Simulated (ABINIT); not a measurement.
# Excitons of SnS (Aem2) on ever denser meshes, part 2 of 3

How far does the k mesh set the exciton binding of SnS (Aem2)?

ABINIT 10.8.3; LDA and many-body steps on it, plane waves. Known limits of the many-body steps: not at the basis limit; exchange with frozen shells missing; no spin-orbit coupling; coarse k mesh; bindings not settled in the k mesh.

So far. Step 5 (Excitons): The lowest state lies at 1.699 eV, 0.690 eV under the direct gap. Step 6 (Triplet (no exchange term)): The lowest triplet lies at 1.483 eV; without spin-orbit coupling triplets are dark, so no spectrum is read.

## 7. Beyond Tamm-Dancoff

Level of this step: Bethe-Salpeter equation on LDA with a scissors shift, plane waves, norm-conserving pseudopotentials (ABINIT).

run.abi reads:

```
acell 3*1.0 Angstrom
rprim 
  11.015137520000 0.000000000000 0.000000000000
  0.000000000000 2.891298841000 2.939976987200
  0.000000000000 -2.891298841000 2.939976987200
ntypat 2
znucl 50 16
natom 4
typat 1 1 2 2
xred 
  0.133134640000 0.237316220000 0.737316220000
  0.866865360000 0.737316220000 0.237316220000
  0.097744020000 0.786683780000 0.286683780000
  0.902255980000 0.286683780000 0.786683780000
pp_dirpath "pseudos"
pseudos "Sn.upf, S.upf"
ecut 32
ngkpt 1 2 2
nshiftk 1
shiftk 0 0 0
kptopt 1
chksymbreak 0
istwfk *1
occopt 1
irdwfk 1
optdriver 99
bs_calctype 1
mbpt_sciss 0.789 eV
bs_loband 15
nband 26
bs_exchange_term 1
bs_coulomb_term 11
bs_coupling 1
bs_algorithm 1
bs_freq_mesh 0 6 0.05 eV
zcut 0.15 eV
ecuteps 3.6
ecutwfn 16
inclvkb 2
irdscr 1
indata_prefix "in"
outdata_prefix "out"
tmpdata_prefix "tmp"
```

The run is started by

```
> OMP_NUM_THREADS=1 mpirun -n 4 abinit run.abi > log
```

Numbers of over 12 decimals in the logs are rounded to 6 here.

Output:

```text
.Version 10.8.3 of ABINIT. v10.8.2 released Aug 2026.

 Symmetries : space group Ab m 2 (# 39); Bravais oC (1-face-center ortho.)
[... echo of the input left out ...]
== DATASET  1 ==================================================================
-   mpi_nproc: 4, omp_nthreads: 1 (-1 if OMP is not activated)

--- !DatasetInfo
iteration_state: {dtset: 1, }
dimensions: {natom: 4, nkpt: 3, mband: 26, nsppol: 1, nspinor: 1, nspden: 1, mpw: 3872, }
cutoff_energies: {ecut:  16.0, pawecutdg:  -1.0, }
electrons: {nelect:   4.00000000E+01, charge:   0.00000000E+00, occopt:   1.00000000E+00, tsmear:   1.00000000E-02, }

 Exciton: Calculation of dielectric properties by solving the Bethe-Salpeter equation
 in frequency domain and reciprocal space on a transitions basis set.
 Based on a program developed by L. Reining, V. Olevano, F. Sottile,
 S. Albrecht, and G. Onida. Incorporated in ABINIT by M. Giantomassi.

.Using double precision arithmetic ; gwpc =  8

[... cell and pseudopotentials left out ...]
--------------------------------------------------------------------------------

 ==== K-mesh for the wavefunctions ====
 Number of points in the irreducible wedge :     3
[... list of points left out ...]
 Together with  4 symmetry operations and time-reversal symmetry
 yields     4 points in the full Brillouin Zone.

 ==== Q-mesh for the screening function ====
 Number of points in the irreducible wedge :     3
[... list of points left out ...]
 Together with  4 symmetry operations and time-reversal symmetry
 yields     4 points in the full Brillouin Zone.

 vcoul_init : cutoff-mode = AUXILIARY_FUNCTION
 q-points for optical limit:   1
     1)      0.000010    0.000020    0.000030
 setmesh: FFT mesh size selected  =    60x   24x   24
[...]
q = (  0.000000  0.000000  1.240001) [r.l.u.]
 q = (  3.312905  0.000000  0.000000) [r.l.u.]
 q = (  0.000000  0.869585 -0.869585) [r.l.u.]
 q = (  0.000000  0.884225  0.884225) [r.l.u.]
 Number of electrons calculated from density =   39.8189; Expected =   40.0000
 average of density, n =  0.031509
 r_s =    1.9641
 omega_plasma =   17.1227 [eV]

. Writing resonant excitonic Hamiltonian on file out_BSR; file size=   0.00 [Gb].
. Writing coupling excitonic Hamiltonian on file out_BSC; file size=   0.00 [Gb].
. Direct diagonalization of the full excitonic Hamiltonian, Matrix size= 288
. Using LAPACK sequential version to solve FHv = ev with H positive definite.
 First excitonic eigenvalue:    1.68 [eV].
 Last  excitonic eigenvalue:   10.73 [eV].

 GW  direct gap       2.39  0.00 [eV]
 EXC direct gap       1.68  0.00 [eV]
 EXC binding energy   0.71  0.00 [eV]

 Excitonic eigenvalues up to the GW energy gap [eV]
145 (  1.68  0.00)
146 (  2.25  0.00)
147 (  2.28  0.00)
[...]
151 (  2.37  0.00)
152 (  2.39  0.00)

 Macroscopic dielectric function:
 omega [eV] <KS_RPA_nlf>  <GW_RPA_nlf>  <BSE>
   0.0000   6.5945   0.0000   5.5551   0.0000   5.6367  -0.0000
   0.0500   6.5959   0.0081   5.5558   0.0040   5.6379   0.0077
   0.1000   6.5999   0.0163   5.5577   0.0079   5.6418   0.0155
[...]
0.4000   6.6820   0.0680   5.5975   0.0324   5.7198   0.0648
   0.4500   6.7059   0.0775   5.6089   0.0366   5.7425   0.0739

 Writing KS-RPA macroscopic dielectric function without local fields to file: out_RPA_NLF_MDF
 Writing GW-RPA macroscopic dielectric function without local fields to file: out_GW_NLF_MDF
 Writing EXC Macroscopic dielectric function to file: out_EXC_MDF

== END DATASET(S) ==============================================================
================================================================================

 -outvars: echo values of variables after computation  --------
           etotal      0.0000000000E+00
            nband          26
             nkpt           3
          spgroup          39
 [... the other variables as echoed above ...]

 Calculation completed.
```

Wall time 7.2 s (4 MPI ranks of Intel Xeon Platinum 8488C (Sapphire Rapids), shared host); peak memory 0.46 GiB.

This step gave:

* direct gap of the transition levels: 2.389 eV
* transitions in the window: 144
* lowest state: 1.68 eV
* binding of the lowest state below the direct gap: 0.7090 eV
* Coulomb term of one mesh cell: 0.6800 eV

The binding is 1.0 times the screened Coulomb term of one mesh cell (0.68 eV), so it is not shown settled.

The lowest state lies at 1.680 eV, 0.709 eV under the direct gap.

## 8. RPA with local fields (no direct term)

Changes to run.abi since step 7:

```diff
@@ -28,9 +28,9 @@
 mbpt_sciss 0.789 eV
-bs_loband 15
-nband 26
+bs_loband 14
+nband 28
 bs_exchange_term 1
-bs_coulomb_term 11
-bs_coupling 1
-bs_algorithm 1
-bs_freq_mesh 0 6 0.05 eV
+bs_coulomb_term 0
+bs_coupling 0
+bs_algorithm 2
+bs_freq_mesh 0 8 0.05 eV
 zcut 0.15 eV
@@ -40,2 +40,4 @@
 irdscr 1
+bs_haydock_niter 300
+bs_haydock_tol -0.02 0
 indata_prefix "in"
```

Output:

```text
.Version 10.8.3 of ABINIT. v10.8.2 released Aug 2026.

 Symmetries : space group Ab m 2 (# 39); Bravais oC (1-face-center ortho.)
[... echo of the input left out ...]
== DATASET  1 ==================================================================
-   mpi_nproc: 4, omp_nthreads: 1 (-1 if OMP is not activated)

--- !DatasetInfo
iteration_state: {dtset: 1, }
dimensions: {natom: 4, nkpt: 3, mband: 28, nsppol: 1, nspinor: 1, nspden: 1, mpw: 3872, }
cutoff_energies: {ecut:  16.0, pawecutdg:  -1.0, }
[...]
0.0500   6.7259   0.0082   5.6743   0.0040   4.2799   0.1414
   0.1000   6.7299   0.0164   5.6763   0.0080   4.1538   0.2043
[...]
0.4000   6.8124   0.0683   5.7163   0.0325   4.1357   0.0138
   0.4500   6.8364   0.0778   5.7277   0.0368   4.1514   0.0349

== END DATASET(S) ==============================================================
================================================================================

 -outvars: echo values of variables after computation  --------
           etotal      0.0000000000E+00
            nband          28
             nkpt           3
          spgroup          39
 [... the other variables as echoed above ...]

 Calculation completed.
```

Run time: 5.7 s. Hardware: 4 MPI ranks; peak memory 0.41 GiB.

This step gave:

| Item | Value |
| --- | --- |
| direct gap of the transition levels | 2.389 eV |
| transitions in the window | 224 |

## 9. Model screening

Changes to run.abi since step 8:

```diff
@@ -31,3 +31,3 @@
 bs_exchange_term 1
-bs_coulomb_term 0
+bs_coulomb_term 21
 bs_coupling 0
@@ -39,3 +39,4 @@
 inclvkb 2
-irdscr 1
+mdf_epsinf 6.62
+irdden 1
 bs_haydock_niter 300
```

Output:

```text
.Version 10.8.3 of ABINIT. v10.8.2 released Aug 2026.

 Symmetries : space group Ab m 2 (# 39); Bravais oC (1-face-center ortho.)
[... echo of the input left out ...]
== DATASET  1 ==================================================================
-   mpi_nproc: 4, omp_nthreads: 1 (-1 if OMP is not activated)

--- !DatasetInfo
iteration_state: {dtset: 1, }
dimensions: {natom: 4, nkpt: 3, mband: 28, nsppol: 1, nspinor: 1, nspden: 1, mpw: 3872, }
cutoff_energies: {ecut:  16.0, pawecutdg:  -1.0, }
[...]
0.0500   6.7259   0.0082   5.6743   0.0040   6.0044   0.0074
   0.1000   6.7299   0.0164   5.6763   0.0080   6.0080   0.0149
[...]
0.4000   6.8124   0.0683   5.7163   0.0325   6.0829   0.0620
   0.4500   6.8364   0.0778   5.7277   0.0368   6.1047   0.0706

== END DATASET(S) ==============================================================
================================================================================

 -outvars: echo values of variables after computation  --------
           etotal      0.0000000000E+00
            nband          28
             nkpt           3
          spgroup          39
 [... the other variables as echoed above ...]

 Calculation completed.
```

Elapsed: 8.9 s, on 4 MPI ranks; peak memory 0.45 GiB; 34 s of CPU time.

This step gave:

- direct gap of the transition levels: 2.389 eV
- transitions in the window: 224
- Coulomb term of one mesh cell: 0.6800 eV

The ε₂ has structure finer than the step of the table below, so its rows give means over 0.25 eV, whole bins alone (the curve runs from 0 to 7.95 eV). Peaks (eV: height): BSE 2.400: 10.6, 3.250: 18.8; no electron-hole interaction 3.150: 11.6, 4.100: 17.6, 5.400: 7.38, 6.850: 7.05; Kohn-Sham, no shift 2.400: 11.5, 3.350: 17.5, 3.650: 15.0, 4.600: 7.41, 6.100: 7.01.

Mean over the three Cartesian directions of q; broadening 0.15 eV; transition window only. Limits: finite bands, cutoff and mesh; exchange with frozen shells missing; no spin-orbit coupling; coarse k mesh; exciton not shown settled in the k mesh. Table of ε₂ by photon energy; means over each step:

```tsv
photon energy (eV)	BSE	no electron-hole interaction	Kohn-Sham, no shift
0.25	0.0379	0.0201	0.0417
0.50	0.0800	0.0413	0.0882
0.75	0.132	0.0650	0.146
1.00	0.206	0.0931	0.229
1.25	0.331	0.128	0.381
1.50	0.638	0.176	0.785
1.75	1.26	0.247	1.10
2.00	1.79	0.378	2.06
2.25	5.70	0.728	7.29
2.50	8.00	1.08	7.68
2.75	3.75	1.79	3.18
3.00	6.74	6.07	4.50
3.25	16.6	8.73	13.5
3.50	13.2	3.41	14.1
3.75	4.64	3.94	10.7
4.00	2.24	11.9	4.60
4.25	2.47	14.5	4.96
4.50	3.35	12.0	6.00
4.75	2.61	4.90	5.24
5.00	1.92	4.91	3.74
5.25	2.06	5.64	4.82
5.50	2.41	5.75	5.16
5.75	2.87	3.73	5.42
6.00	2.15	4.62	6.33
6.25	1.83	5.20	4.79
6.50	2.83	5.32	4.48
6.75	1.83	6.17	2.90
7.00	0.773	5.22	1.11
7.25	0.394	4.41	0.821
7.50	0.374	3.32	1.19
7.75	0.525	1.26	1.06
```

## 10. Empty states on the mesh, 1×4×4 mesh, 36 bands

This step: DFT, LDA, plane waves, norm-conserving pseudopotentials.

run.abi reads:

```
acell 3*1.0 Angstrom
rprim 
  11.015137520000 0.000000000000 0.000000000000
  0.000000000000 2.891298841000 2.939976987200
  0.000000000000 -2.891298841000 2.939976987200
ntypat 2
znucl 50 16
natom 4
typat 1 1 2 2
xred 
  0.133134640000 0.237316220000 0.737316220000
  0.866865360000 0.737316220000 0.237316220000
  0.097744020000 0.786683780000 0.286683780000
  0.902255980000 0.286683780000 0.786683780000
pp_dirpath "pseudos"
pseudos "Sn.upf, S.upf"
ecut 32
ngkpt 1 4 4
nshiftk 1
shiftk 0.11 0.21 0.31
kptopt 3
chksymbreak 0
iscf -2
irdden 1
istwfk *1
nband 36
nbdbuf 4
tolwfr 1e-09
nstep 60
prtvol 0
indata_prefix "in"
outdata_prefix "out"
tmpdata_prefix "tmp"
```

Output:

```text
.Version 10.8.3 of ABINIT. v10.8.2 released Aug 2026.

 Symmetries : space group Ab m 2 (# 39); Bravais oC (1-face-center ortho.)
[... echo of the input left out ...]
== DATASET  1 ==================================================================
-   mpi_nproc: 4, omp_nthreads: 1 (-1 if OMP is not activated)

--- !DatasetInfo
iteration_state: {dtset: 1, }
dimensions: {natom: 4, nkpt: 16, mband: 36, nsppol: 1, nspinor: 1, nspden: 1, mpw: 10949, }
cutoff_energies: {ecut:  32.0, pawecutdg:  -1.0, }
[...]
-0.10767   -0.06363   -0.05255   -0.00432    0.06018    0.12900    0.13007    0.14448
   0.14929    0.20023    0.21521    0.24119    0.25003    0.26415    0.29063    0.30522
   0.33038    0.34032    0.36815    0.38966
 prteigrs : prtvol=0 or 1, do not print more k-points.

== END DATASET(S) ==============================================================
================================================================================

 -outvars: echo values of variables after computation  --------
            nband          36
             nkpt          16
          spgroup          39
 [... the other variables as echoed above ...]

 Calculation completed.
```

Run time: 34 s. Hardware: 4 MPI ranks; peak memory 0.45 GiB.

This step gave:

| Property | Result |
| --- | --- |
| gap | 1.710 eV |
| k of the valence top | 0.11, 0.0525, 0.0775 |
| k of the conduction bottom | 0.11, 0.0525, -0.4225 |
| least direct gap | 1.755 eV |
| k points computed | 16 |
| lowest point of the top converged band, above the valence top | 8.423 eV |

On this mesh the gap is 1.710 eV.

## 11. Denser, shifted k mesh (1×4×4)

This step: Bethe-Salpeter equation on LDA with a scissors shift, plane waves, norm-conserving pseudopotentials.

Changes to run.abi since step 10:

```diff
@@ -22,10 +22,23 @@
 chksymbreak 0
-iscf -2
+istwfk *1
+occopt 1
+irdwfk 1
+optdriver 99
+bs_calctype 1
+mbpt_sciss 0.789 eV
+bs_loband 14
+nband 28
+bs_exchange_term 1
+bs_coulomb_term 21
+bs_coupling 0
+bs_algorithm 2
+bs_freq_mesh 0 9 0.05 eV
+zcut 0.15 eV
+ecuteps 3
+ecutwfn 16
+inclvkb 2
+mdf_epsinf 6.62
 irdden 1
-istwfk *1
-nband 36
-nbdbuf 4
-tolwfr 1e-09
-nstep 60
-prtvol 0
+bs_haydock_niter 300
+bs_haydock_tol -0.02 0
 indata_prefix "in"
```

Output:

```text
.Version 10.8.3 of ABINIT. v10.8.2 released Aug 2026.

 Symmetries : space group Ab m 2 (# 39); Bravais oC (1-face-center ortho.)
[... echo of the input left out ...]
== DATASET  1 ==================================================================
-   mpi_nproc: 4, omp_nthreads: 1 (-1 if OMP is not activated)

--- !DatasetInfo
iteration_state: {dtset: 1, }
dimensions: {natom: 4, nkpt: 16, mband: 28, nsppol: 1, nspinor: 1, nspden: 1, mpw: 3889, }
cutoff_energies: {ecut:  16.0, pawecutdg:  -1.0, }
[...]
0.0500   7.1337   0.0106   5.9251   0.0048   6.2057   0.0077
   0.1000   7.1389   0.0212   5.9275   0.0097   6.2095   0.0154
[...]
0.4000   7.2457   0.0889   5.9762   0.0397   6.2870   0.0639
   0.4500   7.2769   0.1015   5.9902   0.0450   6.3095   0.0727

== END DATASET(S) ==============================================================
================================================================================

 -outvars: echo values of variables after computation  --------
           etotal      0.0000000000E+00
            nband          28
             nkpt          16
          spgroup          39
 [... the other variables as echoed above ...]

 Calculation completed.
```

The job ended after 63 s (4 MPI ranks; peak memory 0.87 GiB).

Numbers from this step:

```yaml
direct_gap_of_the_transition_levels: 2.544 eV
transitions_in_the_window: 896
coulomb_term_of_one_mesh_cell: 0.4284 eV
```

## 12. Empty states on the mesh, 2×4×4 mesh, 36 bands

This step: DFT, LDA, plane waves, norm-conserving pseudopotentials.

Changes to run.abi since step 11:

```diff
@@ -17,3 +17,3 @@
 ecut 32
-ngkpt 1 4 4
+ngkpt 2 4 4
 nshiftk 1
@@ -22,23 +22,10 @@
 chksymbreak 0
+iscf -2
+irdden 1
 istwfk *1
-occopt 1
-irdwfk 1
-optdriver 99
-bs_calctype 1
-mbpt_sciss 0.789 eV
-bs_loband 14
-nband 28
-bs_exchange_term 1
-bs_coulomb_term 21
-bs_coupling 0
-bs_algorithm 2
-bs_freq_mesh 0 9 0.05 eV
-zcut 0.15 eV
-ecuteps 3
-ecutwfn 16
-inclvkb 2
-mdf_epsinf 6.62
-irdden 1
-bs_haydock_niter 300
-bs_haydock_tol -0.02 0
+nband 36
+nbdbuf 4
+tolwfr 1e-09
+nstep 60
+prtvol 0
 indata_prefix "in"
```

Output:

```text
.Version 10.8.3 of ABINIT. v10.8.2 released Aug 2026.

 Symmetries : space group Ab m 2 (# 39); Bravais oC (1-face-center ortho.)
[... echo of the input left out ...]
== DATASET  1 ==================================================================
-   mpi_nproc: 4, omp_nthreads: 1 (-1 if OMP is not activated)

--- !DatasetInfo
iteration_state: {dtset: 1, }
dimensions: {natom: 4, nkpt: 32, mband: 36, nsppol: 1, nspinor: 1, nspden: 1, mpw: 10951, }
cutoff_energies: {ecut:  32.0, pawecutdg:  -1.0, }
[...]
-0.10767   -0.06363   -0.05255   -0.00431    0.06061    0.12794    0.13006    0.14397
   0.14921    0.20032    0.21686    0.24114    0.25009    0.26537    0.29060    0.30856
   0.32488    0.34001    0.36711    0.38787
 prteigrs : prtvol=0 or 1, do not print more k-points.

== END DATASET(S) ==============================================================
================================================================================

 -outvars: echo values of variables after computation  --------
            nband          36
             nkpt          32
          spgroup          39
 [... the other variables as echoed above ...]

 Calculation completed.
```

Run time: 64 s. Hardware: 4 MPI ranks; peak memory 0.55 GiB.

This step gave:

| Item | Value |
| --- | --- |
| gap | 1.650 eV |
| k of the valence top | 0.055, 0.0525, 0.0775 |
| k of the conduction bottom | -0.445, 0.0525, 0.0775 |
| least direct gap | 1.654 eV |
| k points computed | 32 |
| lowest point of the top converged band, above the valence top | 8.206 eV |

On this mesh the gap is 1.650 eV.

## 13. Denser, shifted k mesh (2×4×4)

This step: Bethe-Salpeter equation on LDA with a scissors shift, plane waves, norm-conserving pseudopotentials.

Changes to run.abi since step 12:

```diff
@@ -22,10 +22,23 @@
 chksymbreak 0
-iscf -2
+istwfk *1
+occopt 1
+irdwfk 1
+optdriver 99
+bs_calctype 1
+mbpt_sciss 0.789 eV
+bs_loband 14
+nband 28
+bs_exchange_term 1
+bs_coulomb_term 21
+bs_coupling 0
+bs_algorithm 2
+bs_freq_mesh 0 8 0.05 eV
+zcut 0.15 eV
+ecuteps 3
+ecutwfn 16
+inclvkb 2
+mdf_epsinf 6.62
 irdden 1
-istwfk *1
-nband 36
-nbdbuf 4
-tolwfr 1e-09
-nstep 60
-prtvol 0
+bs_haydock_niter 300
+bs_haydock_tol -0.02 0
 indata_prefix "in"
```

Output:

```text
.Version 10.8.3 of ABINIT. v10.8.2 released Aug 2026.

 Symmetries : space group Ab m 2 (# 39); Bravais oC (1-face-center ortho.)
[... echo of the input left out ...]
== DATASET  1 ==================================================================
-   mpi_nproc: 4, omp_nthreads: 1 (-1 if OMP is not activated)

--- !DatasetInfo
iteration_state: {dtset: 1, }
dimensions: {natom: 4, nkpt: 32, mband: 28, nsppol: 1, nspinor: 1, nspden: 1, mpw: 3888, }
cutoff_energies: {ecut:  16.0, pawecutdg:  -1.0, }
[...]
0.0500   7.1277   0.0106   5.9184   0.0048   6.1767   0.0075
   0.1000   7.1329   0.0212   5.9208   0.0097   6.1804   0.0151
[...]
0.4000   7.2400   0.0892   5.9695   0.0398   6.2565   0.0628
   0.4500   7.2713   0.1018   5.9835   0.0451   6.2786   0.0714

== END DATASET(S) ==============================================================
================================================================================

 -outvars: echo values of variables after computation  --------
           etotal      0.0000000000E+00
            nband          28
             nkpt          32
          spgroup          39
 [... the other variables as echoed above ...]

 Calculation completed.
```

The job ended after 3.9 min (4 MPI ranks; peak memory 1.5 GiB).

Numbers from this step:

```yaml
direct_gap_of_the_transition_levels: 2.443 eV
transitions_in_the_window: 1792
coulomb_term_of_one_mesh_cell: 0.3400 eV
```

[end of part 2 of 3]

[Paths, hosts, dates, memory and timing lines, banners, echoed tables and standing remarks are left out of the program output.]

[Logs are printed without paths, hosts, clocks, repeated set-up lines and the standing remarks that a program may print on its own settings, such as how far it seeks lower states.]

[Runs of the session that timed out or met a known fault of the program may be left out.]

[Hosts, paths, dates, database ids (printed as entryN), source tags and the programs' standing remarks are cut or masked in the printed files.]

[G0W0 gaps are taken among the corrected bands and points alone; a level outside them can change the order at an edge.]

[Where the unnamed code stands beside ABINIT at settings called matched, ABINIT's density can come from a denser mesh and the files from another edition; pairs whose starting gaps differed by over 0.03 eV were left out, so agreement reads better than it is.]
